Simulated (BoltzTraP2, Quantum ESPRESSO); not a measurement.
# Band extrema and thermoelectric coefficients of GaAs, part 2 of 6

How do electrons and holes move in GaAs? Find the band edges, their curvature and the transport coefficients against doping.

Quantum ESPRESSO 7.5; DFT PBEsol, scalar-relativistic, plane waves, PseudoDojo norm-conserving pseudopotentials.

So far, gap on the ground-state mesh (eV): step 2 (a first look on a coarse mesh) 0.439.

### 3. Ground state

The self-consistent density of the unstrained cell, on which its band runs build.

Input file scf.in:

```
&control
   calculation = 'scf'
   prefix = 'x'
   outdir = './tmp'
   pseudo_dir = './pseudo'
   tprnfor = .true.
   tstress = .true.
/
&system
   ibrav = 0
   nat = 2
   ntyp = 2
   ecutwfc = 84.0
   occupations = 'fixed'
   nbnd = 16
/
&electrons
   conv_thr = 1.0d-12
   mixing_beta = 0.7
   electron_maxstep = 100
/
ATOMIC_SPECIES
 Ga     69.7230  Ga.upf
 As     74.9216  As.upf
CELL_PARAMETERS angstrom
     0.000000000    2.826850000    2.826850000
     2.826850000    0.000000000    2.826850000
     2.826850000    2.826850000    0.000000000
ATOMIC_POSITIONS crystal
 Ga     0.000000000   0.000000000   0.000000000
 As     0.750000000   0.750000000   0.750000000
K_POINTS automatic
 12 12 12 0 0 0
```

Run with:

```console
$ OMP_NUM_THREADS=1 mpirun -n 8 pw.x -nk 8 -in scf.in > scf.out
```

What it wrote:

```text
[banner, memory and clock lines left out]
Program PWSCF v.7.5

     Message from routine setup:
     using ibrav=0 with symmetry is DISCOURAGED, use correct ibrav instead

     G-vector sticks info

     bravais-lattice index     =            0
     lattice parameter (alat)  =       7.5547  a.u.
     unit-cell volume          =     304.8842 (a.u.)^3
     number of atoms/cell      =            2
     number of atomic types    =            2
     number of electrons       =        28.00
     number of Kohn-Sham states=           16
     kinetic-energy cutoff     =      84.0000  Ry
     charge density cutoff     =     336.0000  Ry
     scf convergence threshold =      1.0E-12
     mixing beta               =       0.7000
     number of iterations used =            8  plain     mixing
     Exchange-correlation= PBESOL
                           (   1   4  10   8   0   0   0)

     celldm(1)=   7.554690  celldm(2)=   0.000000  celldm(3)=   0.000000
     celldm(4)=   0.000000  celldm(5)=   0.000000  celldm(6)=   0.000000

     crystal axes: (cart. coord. in units of alat)
               a(1) = (   0.000000   0.707107   0.707107 )
               a(2) = (   0.707107   0.000000   0.707107 )
               a(3) = (   0.707107   0.707107   0.000000 )

     reciprocal axes: (cart. coord. in units 2 pi/alat)
               b(1) = ( -0.707107  0.707107  0.707107 )
               b(2) = (  0.707107 -0.707107  0.707107 )
               b(3) = (  0.707107  0.707107 -0.707107 )

     PseudoPot. # 1 for Ga read from file:
     ./pseudo/Ga.upf
     Pseudo is Norm-conserving + core correction, Zval = 13.0
     Using radial grid of 1902 points,  6 beta functions with:
                l(1) =   0
                l(2) =   0
                l(3) =   1
                l(4) =   1
                l(5) =   2
                l(6) =   2

     PseudoPot. # 2 for As read from file:
     ./pseudo/As.upf
     Pseudo is Norm-conserving + core correction, Zval = 15.0
     Using radial grid of 1342 points,  6 beta functions with:
                l(1) =   0
                l(2) =   0
                l(3) =   1
                l(4) =   1
                l(5) =   2
                l(6) =   2

     atomic species   valence    mass     pseudopotential
     Ga               13.00    69.72300     Ga( 1.00)
     As               15.00    74.92160     As( 1.00)

     24 Sym. Ops. (no inversion) found

   Cartesian axes

     site n.     atom                  positions (alat units)
         1        Ga     tau(   1) = (   0.0000000   0.0000000   0.0000000  )
         2        As     tau(   2) = (   1.0606602   1.0606602   1.0606602  )

     number of k points=    72
                       cart. coord. in units 2pi/alat
        k(    1) = (   0.0000000   0.0000000   0.0000000), wk =   0.0011574
        k(    2) = (   0.0589256   0.0589256  -0.0589256), wk =   0.0092593
        k(    3) = (   0.1178511   0.1178511  -0.1178511), wk =   0.0092593
        k(    4) = (   0.1767767   0.1767767  -0.1767767), wk =   0.0092593
        k(    5) = (   0.2357023   0.2357023  -0.2357023), wk =   0.0092593
        k(    6) = (   0.2946278   0.2946278  -0.2946278), wk =   0.0092593
        k(    7) = (  -0.3535534  -0.3535534   0.3535534), wk =   0.0046296
        k(    8) = (   0.1178511   0.0000000  -0.0000000), wk =   0.0069444
        k(    9) = (   0.1767767   0.0589256  -0.0589256), wk =   0.0277778
        k(   10) = (   0.2357023   0.1178511  -0.1178511), wk =   0.0277778
        k(   11) = (   0.2946278   0.1767767  -0.1767767), wk =   0.0277778
        k(   12) = (   0.3535534   0.2357023  -0.2357023), wk =   0.0277778
        k(   13) = (  -0.2946278  -0.4124790   0.4124790), wk =   0.0277778
        k(   14) = (  -0.2357023  -0.3535534   0.3535534), wk =   0.0277778
        k(   15) = (  -0.1767767  -0.2946278   0.2946278), wk =   0.0277778
        k(   16) = (  -0.1178511  -0.2357023   0.2357023), wk =   0.0277778
[...]
k(   65) = (  -0.2357023  -0.4714045   0.7071068), wk =   0.0277778
        k(   66) = (  -0.1767767  -0.4124790   0.6481812), wk =   0.0555556
        k(   67) = (  -0.1178511  -0.3535534   0.5892557), wk =   0.0277778
        k(   68) = (  -0.1178511  -0.4714045   0.7071068), wk =   0.0277778
        k(   69) = (  -0.0589256  -0.4124790   0.6481812), wk =   0.0555556
        k(   70) = (   0.0000000  -0.3535534   0.5892557), wk =   0.0277778
        k(   71) = (  -0.7071068   0.2357023   0.0000000), wk =   0.0138889
        k(   72) = (  -0.7071068   0.3535534   0.0000000), wk =   0.0069444

     Dense  grid:    31775 G-vectors     FFT dimensions: (  45,  45,  45)

     Initial potential from superposition of free atoms

     starting charge      27.9973, renormalised to      28.0000
     Starting wfcs are   18 randomized atomic wfcs

     per-process dynamical memory:    34.5 Mb

     Self-consistent Calculation

     iteration #  1     ecut=    84.00 Ry     beta= 0.70
     Davidson diagonalization with overlap
     ethr =  1.00E-02,  avg # of iterations =  3.5

     Threshold (ethr) on eigenvalues was too large:
     Diagonalizing with lowered threshold

     Davidson diagonalization with overlap
     ethr =  1.57E-04,  avg # of iterations =  2.9

     total energy              =    -364.60602791 Ry
     estimated scf accuracy    <       0.04482807 Ry

     iteration #  2     ecut=    84.00 Ry     beta= 0.70
     Davidson diagonalization with overlap
     ethr =  1.60E-04,  avg # of iterations =  2.2

     total energy              =    -364.61356565 Ry
     estimated scf accuracy    <       0.00700730 Ry

     iteration #  3     ecut=    84.00 Ry     beta= 0.70
     Davidson diagonalization with overlap
     ethr =  2.50E-05,  avg # of iterations =  2.6

     total energy              =    -364.61508386 Ry
     estimated scf accuracy    <       0.00032039 Ry

     iteration #  4     ecut=    84.00 Ry     beta= 0.70
     Davidson diagonalization with overlap
     ethr =  1.14E-06,  avg # of iterations =  3.7

     total energy              =    -364.61512130 Ry
     estimated scf accuracy    <       0.00001205 Ry

     iteration #  5     ecut=    84.00 Ry     beta= 0.70
     Davidson diagonalization with overlap
     ethr =  4.30E-08,  avg # of iterations =  2.9

     total energy              =    -364.61512461 Ry
     estimated scf accuracy    <       0.00000046 Ry

     iteration #  6     ecut=    84.00 Ry     beta= 0.70
     Davidson diagonalization with overlap
     ethr =  1.66E-09,  avg # of iterations =  2.5

     total energy              =    -364.61512469 Ry
     estimated scf accuracy    <       0.00000004 Ry

[...]
-6.0576  -6.0576  -4.0880   8.6642   8.6642   8.6642   9.1065  12.3741

          k = 0.0589 0.0589-0.0589 (  3915 PWs)   bands (ev):

   -26.5596 -26.5595 -26.5595 -26.5497 -26.5497  -6.1428  -6.1348  -6.1348
    -6.0577  -6.0577  -4.0059   7.4260   8.5501   8.5501   9.9716  12.5433

          k = 0.1179 0.1179-0.1179 (  3939 PWs)   bands (ev):

   -26.5595 -26.5594 -26.5594 -26.5496 -26.5496  -6.1594  -6.1304  -6.1304
    -6.0578  -6.0578  -3.7668   5.9271   8.2821   8.2821  10.2434  12.9223

          k = 0.1768 0.1768-0.1768 (  3951 PWs)   bands (ev):

   -26.5595 -26.5592 -26.5592 -26.5496 -26.5496  -6.1802  -6.1251  -6.1251
    -6.0574  -6.0574  -3.3938   4.4996   7.9839   7.9839  10.0536  13.2383

          k = 0.2357 0.2357-0.2357 (  3933 PWs)   bands (ev):

   -26.5594 -26.5590 -26.5590 -26.5495 -26.5495  -6.1994  -6.1205  -6.1205
    -6.0561  -6.0561  -2.9374   3.2585   7.7353   7.7353   9.8151  13.3324

          k = 0.2946 0.2946-0.2946 (  3954 PWs)   bands (ev):

   -26.5594 -26.5588 -26.5588 -26.5495 -26.5495  -6.2127  -6.1178  -6.1178
    -6.0545  -6.0545  -2.5092   2.3486   7.5752   7.5752   9.6522  13.2951

          k =-0.3536-0.3536 0.3536 (  3996 PWs)   bands (ev):

   -26.5594 -26.5588 -26.5588 -26.5495 -26.5495  -6.2174  -6.1169  -6.1169
    -6.0538  -6.0538  -2.3179   1.9950   7.5203   7.5203   9.5958  13.2660

          k = 0.1179 0.0000-0.0000 (  3923 PWs)   bands (ev):

   -26.5597 -26.5595 -26.5595 -26.5497 -26.5496  -6.1466  -6.1332  -6.1332
    -6.0589  -6.0568  -3.9786   7.3735   8.3292   8.3292  10.3674  12.0026

          k = 0.1768 0.0589-0.0589 (  3933 PWs)   bands (ev):

[...]
k = 0.2357 0.1179-0.1179 (  3952 PWs)   bands (ev):

[...]
k = 0.2946 0.1768-0.1768 (  3956 PWs)   bands (ev):

[...]
k = 0.3536 0.2357-0.2357 (  3951 PWs)   bands (ev):

[...]
k =-0.2946-0.4125 0.4125 (  3956 PWs)   bands (ev):

[...]
k =-0.2357-0.3536 0.3536 (  3955 PWs)   bands (ev):

[...]
k =-0.1768-0.2946 0.2946 (  3946 PWs)   bands (ev):

[...]
k =-0.1179-0.2357 0.2357 (  3945 PWs)   bands (ev):

[...]
k =-0.0589-0.1768 0.1768 (  3949 PWs)   bands (ev):

[...]
k =-0.0000-0.1179 0.1179 (  3927 PWs)   bands (ev):

[...]
k = 0.2357 0.0000-0.0000 (  3947 PWs)   bands (ev):

[...]
k = 0.2946 0.0589-0.0589 (  3963 PWs)   bands (ev):

[...]
k = 0.3536 0.1179-0.1179 (  3955 PWs)   bands (ev):

[...]
k = 0.4125 0.1768-0.1768 (  3960 PWs)   bands (ev):

[...]
k =-0.2357-0.4714 0.4714 (  3970 PWs)   bands (ev):

[...]
k =-0.1768-0.4125 0.4125 (  3960 PWs)   bands (ev):

[...]
k =-0.1179-0.3536 0.3536 (  3961 PWs)   bands (ev):

[...]
k =-0.0589-0.2946 0.2946 (  3966 PWs)   bands (ev):

[...]
k = 0.0000-0.2357 0.2357 (  3949 PWs)   bands (ev):

[...]
k = 0.3536 0.0000 0.0000 (  3976 PWs)   bands (ev):

[...]
k = 0.4125 0.0589-0.0589 (  3977 PWs)   bands (ev):

[...]
k = 0.4714 0.1179-0.1179 (  3970 PWs)   bands (ev):

[...]
k =-0.1768-0.5303 0.5303 (  3964 PWs)   bands (ev):

[...]
k =-0.1179-0.4714 0.4714 (  3957 PWs)   bands (ev):

[...]
k =-0.0589-0.4125 0.4125 (  3965 PWs)   bands (ev):

[...]
k = 0.0000-0.3536 0.3536 (  3955 PWs)   bands (ev):

[...]
k = 0.4714 0.0000-0.0000 (  3980 PWs)   bands (ev):

[...]
k = 0.5303 0.0589-0.0589 (  3982 PWs)   bands (ev):

[...]
k =-0.1179-0.5893 0.5893 (  3984 PWs)   bands (ev):

[...]
k =-0.0589-0.5303 0.5303 (  3963 PWs)   bands (ev):

[...]
k = 0.5893 0.0000-0.0000 (  3988 PWs)   bands (ev):

[...]
k = 0.0000-0.5893 0.5893 (  3959 PWs)   bands (ev):

[...]
k =-0.7071 0.0000 0.0000 (  3984 PWs)   bands (ev):

[...]
k = 0.2357 0.1179 0.0000 (  3960 PWs)   bands (ev):

[...]
k = 0.2946 0.1768-0.0589 (  3955 PWs)   bands (ev):

[...]
k = 0.3536 0.2357-0.1179 (  3955 PWs)   bands (ev):

[...]
k = 0.3536 0.1179 0.0000 (  3967 PWs)   bands (ev):

[...]
k = 0.4125 0.1768-0.0589 (  3964 PWs)   bands (ev):

[...]
k = 0.0000-0.2357 0.3536 (  3959 PWs)   bands (ev):

[...]
k = 0.4714 0.1179-0.0000 (  3974 PWs)   bands (ev):

[...]
k = 0.0000-0.3536 0.4714 (  3964 PWs)   bands (ev):

[...]
k =-0.1179-0.5893 0.7071 (  3976 PWs)   bands (ev):

[...]
k =-0.0589-0.5303 0.6482 (  3975 PWs)   bands (ev):

[...]
k =-0.0000-0.4714 0.5893 (  3975 PWs)   bands (ev):

[...]
k =-0.7071 0.1179-0.0000 (  3972 PWs)   bands (ev):

[...]
k =-0.2357-0.4714 0.7071 (  3951 PWs)   bands (ev):

[...]
k =-0.1768-0.4125 0.6482 (  3969 PWs)   bands (ev):

[...]
k =-0.1179-0.3536 0.5893 (  3962 PWs)   bands (ev):

[...]
k =-0.1179-0.4714 0.7071 (  3988 PWs)   bands (ev):

[...]
k =-0.0589-0.4125 0.6482 (  3968 PWs)   bands (ev):

   -26.5595 -26.5587 -26.5579 -26.5498 -26.5491  -6.2358  -6.1046  -6.0931
    -6.0690  -6.0532  -1.5972   2.0633   4.9574   5.6984  12.1803  13.3340

          k = 0.0000-0.3536 0.5893 (  3972 PWs)   bands (ev):

   -26.5593 -26.5589 -26.5579 -26.5498 -26.5491  -6.2333  -6.1066  -6.0945
    -6.0671  -6.0544  -1.6641   2.1389   4.8455   5.9021  12.3959  13.6947

          k =-0.7071 0.2357 0.0000 (  3980 PWs)   bands (ev):

   -26.5598 -26.5585 -26.5578 -26.5499 -26.5490  -6.2398  -6.1000  -6.0914
    -6.0724  -6.0509  -1.5362   1.9663   5.2930   5.4357  11.8567  12.0675

          k =-0.7071 0.3536 0.0000 (  3972 PWs)   bands (ev):

   -26.5593 -26.5589 -26.5578 -26.5498 -26.5491  -6.2363  -6.1049  -6.0921
    -6.0684  -6.0540  -1.5213   2.0186   5.0989   5.2910  13.2622  13.2999

     highest occupied, lowest unoccupied level (ev):     8.6642    9.1065

!    total energy              =    -364.61512470 Ry
     estimated scf accuracy    <          2.9E-14 Ry

     The total energy is the sum of the following terms:
     one-electron contribution =    -192.37994098 Ry
     hartree contribution      =     114.58529463 Ry
     xc contribution           =     -88.46764457 Ry
     ewald contribution        =    -198.35283378 Ry

     convergence has been achieved in  11 iterations

     Forces acting on atoms (cartesian axes, Ry/au):

     atom    1 type  1   force =    -0.00000000   -0.00000000    0.00000000
     atom    2 type  2   force =     0.00000000   -0.00000000    0.00000000

     Total force =     0.000000     Total SCF correction =     0.000000

     Computing stress (Cartesian axis) and pressure

          total   stress  (Ry/bohr**3)                   (kbar)     P=        2.80
   0.00001902  -0.00000000  -0.00000000            2.80       -0.00       -0.00
  -0.00000000   0.00001902   0.00000000           -0.00        2.80        0.00
  -0.00000000   0.00000000   0.00001902           -0.00        0.00        2.80

     XML data file, charge density, pseudopotentials, collected wavefunctions
```

Elapsed: 8.8 s, on 8 MPI ranks of Intel Xeon 6975P-C (Granite Rapids), shared host; peak memory 0.08 GiB.

Numbers from this step:

| Property | Result |
| --- | --- |
| free energy | -4960.8415 eV |
| energy per atom | -2480.4207 eV |
| pressure | 0.2800 GPa |
| gap on the ground-state mesh | 0.4423 eV |

At this level the gap is 0.44 eV on the k-mesh of the self-consistent run, which can miss the band edges.

(Part 2 of 6 ends here.)

[Launcher and loader lines and one remark on files are left out of these logs.]

[Logs are printed without paths, hosts, clocks, repeated set-up lines and the standing remarks that a program may print on its own settings, such as how far it seeks lower states.]

[Hosts, paths, dates, database ids (printed as entryN), source tags and the programs' standing remarks are cut or masked in the printed files.]
